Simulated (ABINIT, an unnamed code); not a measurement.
**SiC (Moissanite 3C): elastic constants by linear response**

Aim: elastic and dielectric response of SiC (Moissanite 3C).

Method: DFT LDA, scalar-relativistic, plane waves, PseudoDojo norm-conserving pseudopotentials, in ABINIT 10.8.3.

Experimental background.

“On melting of silicon carbide under pressure” (2012, arxiv:1210.3244) quotes from earlier work for SiC, 3C polytype (zincblende) (single crystals from silicon oxide and carbon black reaction at 2800 K, annealed in air): lattice constant a (a of cubic 3C-SiC starting crystals) 4.357 Å [Starting-material characterisation; no method, uncertainty or temperature given].

For SiC, 3C (beta, cubic zinc blende) (literature average; scatter up to 0.2), “Infrared properties of SiC particles” (1999, arxiv:astro-ph/9903031) quotes earlier work: ε∞ (high-frequency dielectric constant) 6.49 [average of published experimental values; polytype label garbled in the row, 3C inferred …].

For SiC, 3C zinc blende (undoped polycrystalline, with stacking faults), “Role of Spin, Phonon and Plasmon Dynamics on Ferromagnetism in Cr doped 3C-SiC” (2018, arxiv:1810.03146) gives, by Raman scattering, 488 nm: Raman mode (TO at Gamma) 796 cm⁻¹ [overlaps with a disorder-induced band at 789 cm-1; sample has stacking faults …].

“Optical properties of silicon carbide for astrophysical applications I. New laboratory infrared reflectance spectra and optical constants” (2008, arxiv:0803.1210) reports for SiC, 3C (zinc blende), by FTIR reflectance, classical dispersion analysis (high-purity CVD 3C-SiC wafer, 292 K): infrared mode (TO at Gamma) about 797.5 cm⁻¹ [TO position from reflectance band and dispersion fit; imperfect surface polish].

Most raw output is cut from this account.

## Step 1: Starting point

The structure is cubic, space group F-43m (No. 216). The conventional cell has a = 4.358 Å, b = 4.358 Å, c = 4.358 Å, α = 90.00°, β = 90.00°, γ = 90.00°. Nearest to Si lie 4 C at 1.89 Å. Nearest to C lie 4 Si at 1.89 Å. Farther neighbours are not listed.

## Step 2: A probe with smearing

A first run with smearing and empty bands tells whether the crystal has a gap, which decides between fixed occupations and smearing later on.

probe.abi reads:

```
# ground state
tolvrs 1.0d-08
prtden 1
prtwf 1

# basis, mesh and filling
ecut 48.0
ecutsm 3.0
ngkpt 8 8 8
nshiftk 1
shiftk 0.0 0.0 0.0
istwfk *1
occopt 7
tsmear 0.005
nband 9
nstep 100
diemac 9.0
prtebands 0
prtgsr 0
useylm 1

# cell and atoms
acell 5.82332589 5.82332589 5.82332589
rprim 
    -0.7071067812 0.0 0.7071067812
    0.0 0.7071067812 0.7071067812
    -0.7071067812 0.7071067812 0.0
ntypat 2
znucl 14 6
natom 2
typat 1 2
xred 
    0.0 0.0 0.0
    0.25 0.25 0.25
pp_dirpath "./pseudo"
pseudos "Si.upf, C.upf"
```

Command:

```sh
$ OMP_NUM_THREADS=1 mpirun -n 4 abinit probe.abi > probe.log
```

Hardware: 4 MPI ranks of AMD EPYC (Zen 3), shared host.

Numbers from this step:

```
volume per atom   : 10.35 Å³
pressure          : -4.871 GPa
gap on the k-mesh : 1.328 eV
```

A gap of 1.3 eV opens on this mesh, so the crystal is taken as an insulator.

## Step 3: Relaxation

The harmonic expansion needs vanishing forces, and a free crystal bears no stress, so cell and atoms are brought to rest. Stress is more sensitive to the basis than forces are: the last 3 Ha under the cutoff are smoothed with ecutsm.

relax.abi reads:

```
# relaxation
ionmov 2
optcell 2
dilatmx 1.08
ntime 40
tolmxf 1.0d-05
tolvrs 1.0d-14
prtwf 0
prtden 0
chksymtnons 0

# basis, mesh and filling
ecut 48.0
ecutsm 3.0
ngkpt 10 10 10
nshiftk 1
shiftk 0.0 0.0 0.0
istwfk *1
occopt 1
nband 4
nstep 100
diemac 9.0
prtebands 0
prtgsr 0
useylm 1

# cell and atoms
acell 5.82332589 5.82332589 5.82332589
rprim 
    -0.7071067812 0.0 0.7071067812
    0.0 0.7071067812 0.7071067812
    -0.7071067812 0.7071067812 0.0
ntypat 2
znucl 14 6
natom 2
typat 1 2
xred 
    0.0 0.0 0.0
    0.25 0.25 0.25
pp_dirpath "./pseudo"
pseudos "Si.upf, C.upf"
```

Command:

```sh
$ OMP_NUM_THREADS=1 mpirun -n 4 abinit relax.abi > relax.log
```

Step by step:

| step | energy less that of the first step (eV) | largest force (eV/Å) | volume (Å³) |
| --- | --- | --- | --- |
| 1 | 0.0000 | 0.0000 | 20.69 |
| 2 | -0.0063 | 0.0000 | 20.38 |
| 3 | -0.0071 | 0.0000 | 20.23 |
| 4 | -0.0071 | 0.0000 | 20.24 |

| conventional cell, symmetrised | before | after | change |
| --- | --- | --- | --- |
| a (Å) | 4.358 | 4.326 | -0.7 % |
| b (Å) | 4.358 | 4.326 | -0.7 % |
| c (Å) | 4.358 | 4.326 | -0.7 % |
| volume (Å³/atom) | 10.35 | 10.12 | -2.2 % |

Final coordinates:

```xyz
2
Lattice="-2.1629 0.0000 2.1629 0.0000 2.1629 2.1629 -2.1629 2.1629 0.0000" Properties=species:S:1:pos:R:3 pbc="T T T"
Si    0.0000    0.0000    0.0000
C    -1.0814    1.0814    1.0814
```

This step gave:

| Item | Value |
| --- | --- |
| volume per atom | 10.12 Å³ |
| pressure | -3.34e-4 GPa |

The volume changes by -2.2 % in this run and stands -2.2 % from the first cell.

## Step 4: Self-consistent run for the response

First-order wavefunctions inherit every error of the ground state, hence the very tight tolvrs. The mesh is shifted off Γ, since shifted meshes converge sums over the zone faster. ecutsm smooths the kinetic energy at the cutoff, which the strain response needs since the basis changes with the cell.

gs.abi reads:

```
# ground state
tolvrs 1.0d-16
prtden 1
prtwf 1

# basis, mesh and filling
ecut 48.0
ecutsm 3.0
ngkpt 8 8 8
nshiftk 4
shiftk 
    0.5 0.5 0.5
    0.5 0.0 0.0
    0.0 0.5 0.0
    0.0 0.0 0.5
istwfk *1
occopt 1
nband 4
nstep 100
diemac 9.0
prtebands 0
prtgsr 0
useylm 1

# cell and atoms
acell 5.780195898 5.780195898 5.780195898
rprim 
    -0.7071067812 0.0 0.7071067812
    0.0 0.7071067812 0.7071067812
    -0.7071067812 0.7071067812 0.0
ntypat 2
znucl 14 6
natom 2
typat 1 2
xred 
    0.0 0.0 0.0
    0.25 0.25 0.25
pp_dirpath "./pseudo"
pseudos "Si.upf, C.upf"
```

Command:

```sh
$ OMP_NUM_THREADS=1 mpirun -n 4 abinit gs.abi > gs.log
```

Hardware: 4 MPI ranks.

Read from the output:

```yaml
pressure: -0.001839 GPa
```

The cell stands at -0.0018 GPa, close enough for phonons.

## Step 5: Empty bands

Empty bands on the ground state's density check that the gap assumed so far is there in this cell.

gap.abi reads:

```
# empty bands on the ground state's density
iscf -2
getden_filepath "gso_DEN"
tolwfr 1.0d-12
nbdbuf 2
prtwf 0

# basis, mesh and filling
ecut 48.0
ecutsm 3.0
ngkpt 12 12 12
nshiftk 1
shiftk 0.0 0.0 0.0
istwfk *1
occopt 1
nband 8
nstep 100
diemac 9.0
prtebands 0
prtgsr 0
useylm 1

# cell and atoms
acell 5.780195898 5.780195898 5.780195898
rprim 
    -0.7071067812 0.0 0.7071067812
    0.0 0.7071067812 0.7071067812
    -0.7071067812 0.7071067812 0.0
ntypat 2
znucl 14 6
natom 2
typat 1 2
xred 
    0.0 0.0 0.0
    0.25 0.25 0.25
pp_dirpath "./pseudo"
pseudos "Si.upf, C.upf"
```

Command:

```sh
$ OMP_NUM_THREADS=1 mpirun -n 4 abinit gap.abi > gap.log
```

Hardware: 4 MPI ranks.

Numbers from this step:

| Property | Result |
| --- | --- |
| gap on the k-mesh | 1.311 eV |

In this cell the gap on the mesh is 1.3 eV, indirect (smallest direct 4.6 eV), so fixed occupations hold.

## Step 6: Linear response at Γ

The derivative of the wavefunctions by k comes first, since the response to a field is built on it; then the field and the displacements that symmetry doesn't supply are solved at q = 0. Strain perturbations add the elastic and piezoelectric tensors.

It reads the wavefunctions written in step 4.

dfpt_gamma.abi reads:

```
ndtset 2

# common to the responses
getwfk_filepath "gso_WFK"
kptopt 2
nqpt 1
qpt 0.0 0.0 0.0
asr 0
chneut 0

# d/dk
rfelfd1 2
rfdir1 1 1 1
iscf1 -3
tolwfr1 1.0d-20

# displacements, field, strain
rfphon2 1
rfatpol2 1 2
rfdir2 1 1 1
rfelfd2 3
getddk2 1
rfstrs2 3
tolvrs2 1.0d-10
prtwf2 0

# basis, mesh and filling
ecut 48.0
ecutsm 3.0
ngkpt 8 8 8
nshiftk 4
shiftk 
    0.5 0.5 0.5
    0.5 0.0 0.0
    0.0 0.5 0.0
    0.0 0.0 0.5
istwfk *1
occopt 1
nband 4
nstep 100
diemac 9.0
prtebands 0
prtgsr 0
useylm 1

# cell and atoms
acell 5.780195898 5.780195898 5.780195898
rprim 
    -0.7071067812 0.0 0.7071067812
    0.0 0.7071067812 0.7071067812
    -0.7071067812 0.7071067812 0.0
ntypat 2
znucl 14 6
natom 2
typat 1 2
xred 
    0.0 0.0 0.0
    0.25 0.25 0.25
pp_dirpath "./pseudo"
pseudos "Si.upf, C.upf"
```

Command:

```sh
$ OMP_NUM_THREADS=1 mpirun -n 4 abinit dfpt_gamma.abi > dfpt_gamma.log
```

This step gave:

- miss of the charge sum rule: 6.38e-5 e
- largest acoustic frequency at the zone centre before the sum rule: 0.37 cm⁻¹
- highest optical zone-centre mode (no LO-TO term): 798.0 cm⁻¹
- lowest optical zone-centre mode: 798.0 cm⁻¹
- mean high-frequency dielectric constant: 6.87
- largest Born charge in size (third of the trace): 2.722 e

Born charge (rows field, columns displacement), before the sum rule (e), principal values of the symmetric part by kind of site:

```csv
atom,atoms with these values,low,middle,high,mean
Si1,1,2.72,2.72,2.72,2.72
C2,1,-2.72,-2.72,-2.72,-2.72
```

In full for C2:

```
-2.72  0.00  0.00
 0.00 -2.72  0.00
 0.00  0.00 -2.72
```

High-frequency dielectric tensor:

```
6.87 0.00 0.00
0.00 6.87 0.00
0.00 0.00 6.87
```

The acoustic modes at Γ come out as far as 0.4 cm⁻¹ from zero, where they should vanish, a small numerical error; the Born charges miss their sum rule by 6.4e-5 e, which is good.

## Step 7: Zone-centre analysis

anaddb reads the merged derivatives, imposes the acoustic sum rule and charge neutrality, and adds the LO-TO term along chosen directions. Relaxed-ion constants follow from the clamped ones, the internal strain and the force constants.

anaddb.abi reads:

```
ddb_filepath "gamma_DDB"
output_file "anaddb.abo"
outdata_prefix "anaddb"
asr 1
chneut 1
enunit 2
eivec 1
nph1l 1
qph1l 0.0 0.0 0.0 1.0
dieflag 3
nph2l 3
qph2l 
    1.0 0.0 0.0 0.0
    0.0 0.0 1.0 0.0
    1.0 1.0 1.0 0.0
elaflag 3
instrflag 1
piezoflag 3
```

mrgddb.in reads:

```
gamma_DDB
merged
2
dfpt_gammao_DS2_DDB
gso_DDB
```

Command:

```sh
$ mrgddb < mrgddb.in > mrgddb.log
$ OMP_NUM_THREADS=1 anaddb anaddb.abi > anaddb.log
```

Numbers from this step:

| Quantity | Value |
| --- | --- |
| miss of the charge sum rule | 6.40e-5 e |
| mean static dielectric constant | 10.23 |
| highest mode moved by the LO-TO term | 973.9 cm⁻¹ |

No LO-TO term; unit eigenvectors of the mass-weighted matrix, from anaddb's displacements. Modes at Γ, with each element's share of the kinetic energy:

```
mode  frequency (cm⁻¹)  symmetry  Si %  C %
   1               0.0  acoustic    70   30
   2               0.0  acoustic    70   30
   3               0.0  acoustic    70   30
   4             798.0        T2    30   70
   5             798.0        T2    30   70
   6             798.0        T2    30   70
```

Displacements in mode 4 (798.0 cm⁻¹), the largest set to 1:
```
Si1  0.00  0.00 -0.43
C2   0.00  0.00  1.00
```

Trace of the oscillator strength, degenerate modes summed. Lines of the infrared spectrum (strongest = 100):

```csv
position (cm⁻¹),lines merged,"IR intensity, relative"
798,3,100
```

Static dielectric tensor (ions relaxed, fixed cell):

```
10.23  0.00  0.00
 0.00 10.23  0.00
 0.00  0.00 10.23
```

C, clamped ions (GPa):

```
403.4 140.7 140.7   0.0   0.0   0.0
140.7 403.4 140.7   0.0   0.0   0.0
140.7 140.7 403.4   0.0   0.0   0.0
  0.0   0.0   0.0 284.6   0.0   0.0
  0.0   0.0   0.0   0.0 284.6   0.0
  0.0   0.0   0.0   0.0   0.0 284.6
```

C, relaxed ions (GPa):

```
403.4 140.7 140.7   0.0   0.0   0.0
140.7 403.4 140.7   0.0   0.0   0.0
140.7 140.7 403.4   0.0   0.0   0.0
  0.0   0.0   0.0 254.5   0.0   0.0
  0.0   0.0   0.0   0.0 254.5   0.0
  0.0   0.0   0.0   0.0   0.0 254.5
```

Piezoelectric e, clamped ions (C/m²). Tensor:

```csv
field along,xx,yy,zz,yz,xz,xy
x,0,0,0,0.9051,0,0
y,0,0,0,0,0.9051,0
z,0,0,0,0,0,0.9051
```

Piezoelectric e, relaxed ions (C/m²). Tensor:

| field along | xx | yy | zz | yz | xz | xy |
| --- | --- | --- | --- | --- | --- | --- |
| x | 0 | 0 | 0 | -0.0423 | 0 | 0 |
| y | 0 | 0 | 0 | 0 | -0.0423 | 0 |
| z | 0 | 0 | 0 | 0 | 0 | -0.0423 |

The rule moves no optical mode by more than 0.1 cm⁻¹.

## Step 8: Sum rules set otherwise (asr 0)

Without the rule the raw error of the acoustic modes shows.

anaddb.abi, as its differences from that of step 7:

```diff
@@ -3,4 +3,4 @@
 outdata_prefix "anaddb"
-asr 1
-chneut 1
+asr 0
+chneut 0
 enunit 2
```

mrgddb.in is that of step 7.

Zone-centre frequencies as printed; negative means imaginary. Modes:

| mode | frequency (cm⁻¹) |
| --- | --- |
| 1 | 0.37 |
| 2 | 0.37 |
| 3 | 0.37 |
| 4 | 798 |
| 5 | 798 |
| 6 | 798 |

## Step 9: Finite strains in the unnamed code

Finite strains of the cell give the same constants by another road.

This step: DFT LDA, scalar-relativistic, plane waves, PseudoDojo norm-conserving pseudopotentials (unnamed code).

input.yaml reads:

```yaml
crystal:
  lattice:
    - [-2.1628614131, 0.0, 2.1628614131]
    - [0.0, 2.1628614131, 2.1628614131]
    - [-2.1628614131, 2.1628614131, 0.0]
  atoms:
    - { symbol: Si, position: [0.0, 0.0, 0.0] }
    - { symbol: C, position: [0.25, 0.25, 0.25] }
kpoints:
  mp_grid: { grid: [12, 12, 12] }
hamiltonian:
  xc: lda
  pseudopotentials: { kind: nc, accuracy: standard }
scf:
  occupations: { method: fixed }
output:
  forces: true
  stress: true
  eigenvalues: true
basis:
  ecutwfc: 1306.147
elastic:
  mode: relaxed_ion
```

Command:

```sh
$ dft run input.yaml --threads 4 --pin off --max-ram 8192MiB --backend cpu --events-out ev --progress --plain --runs-dir out
```

Wall time 2 min (4 threads); peak memory 0.59 GiB.

This step gave:

```yaml
pressure: -0.001443 GPa
```

The Voigt bulk modulus by finite strains is 228.2 GPa.

## Step 10: The two compared

The two runs side by side. Further quantities:

```csv
quantity,ABINIT,unnamed code
C11 (GPa),403.4,403.4
C12 (GPa),140.7,140.7
C13 (GPa),140.7,140.7
C22 (GPa),403.4,403.4
C23 (GPa),140.7,140.7
C33 (GPa),403.4,403.4
C44 (GPa),254.5,254.5
C55 (GPa),254.5,254.5
C66 (GPa),254.5,254.5
```

## Step 11: Summary of results

- space group after relaxation: F-43m
- volume per atom: 10.1 Å³
- highest optical zone-centre mode (no LO-TO term): 798.0 cm⁻¹
- highest mode moved by the LO-TO term: 973.9 cm⁻¹
- mean high-frequency dielectric constant: 6.87
- largest Born charge in size (third of the trace): 2.72 e
- mean static dielectric constant: 10.2
- C11, C33, C44, C12 (relaxed ions): 403.4, 403.4, 254.5, 140.7 GPa
- imaginary optical modes at the zone centre (no q mesh in this session): none

SiC (Moissanite 3C) has a bulk modulus of 228.2 GPa (Voigt mean, relaxed ions). Its largest piezoelectric constant is 0.042 C/m² in size. At the LDA level the optical modes of SiC (Moissanite 3C) at the zone centre (no LO-TO term) lie at 798 cm⁻¹. Along the directions run, the highest mode that the macroscopic field moves lies at 974 cm⁻¹. Lattice motion raises the mean dielectric constant from 6.87 to 10.23. Letting the ions relax under strain lowers the stiffness by up to 30 GPa. Strain response and finite strains agree within 0.0 % of the largest constant. The Lyddane-Sachs-Teller relation holds: (ωLO/ωTO)² is 1.49 and ε₀/ε∞ is 1.49. These are harmonic frequencies at zero temperature: anharmonic shifts and linewidths and thermal expansion are left out.

Computed beside measured:

| quantity | measured | LDA PseudoDojo norm-conserving, ABINIT |
| --- | --- | --- |
| lattice constant a (Å) | 4.357 | 4.326 (-0.7 %) |
| ε∞ (mean of the tensor) | 6.49 | 6.87 (+5.9 %) |
| Raman mode, TO at Gamma (cm⁻¹) | 796 | 798 (+0.3 %) |
| infrared mode, TO at Gamma (cm⁻¹) | 797.5 | 798 (+0.1 %) |

Measured values from arxiv:1210.3244 (2012), arxiv:astro-ph/9903031 (1999), arxiv:1810.03146 (2018) and arxiv:0803.1210 (2008).

Verdict: The lattice constant a is off by -0.7 %: fair agreement. The ε∞ is off by +5.9 %: good agreement. The Raman mode is off by +0.3 %: good agreement. The infrared mode is off by +0.1 %: good agreement. The grades are ours: good and fair within 0.7 and 1.5 % for the lattice constant a, 7 and 18 % for the ε∞, 3 and 7 % for the Raman mode and 3 and 7 % for the infrared mode. For lattice constants, Raman mode and infrared mode the calculation has a static lattice, without zero-point motion or thermal expansion (measured at up to 292 K).

[Host names and launcher messages were left out of these logs when they were recorded.]

[Logs are printed without paths, hosts, clocks, repeated set-up lines and the standing remarks that a program may print on its own settings, such as how far it seeks lower states.]

[Hosts, paths, dates, database ids (printed as entryN), source tags and the programs' standing remarks are cut or masked in the printed files.]
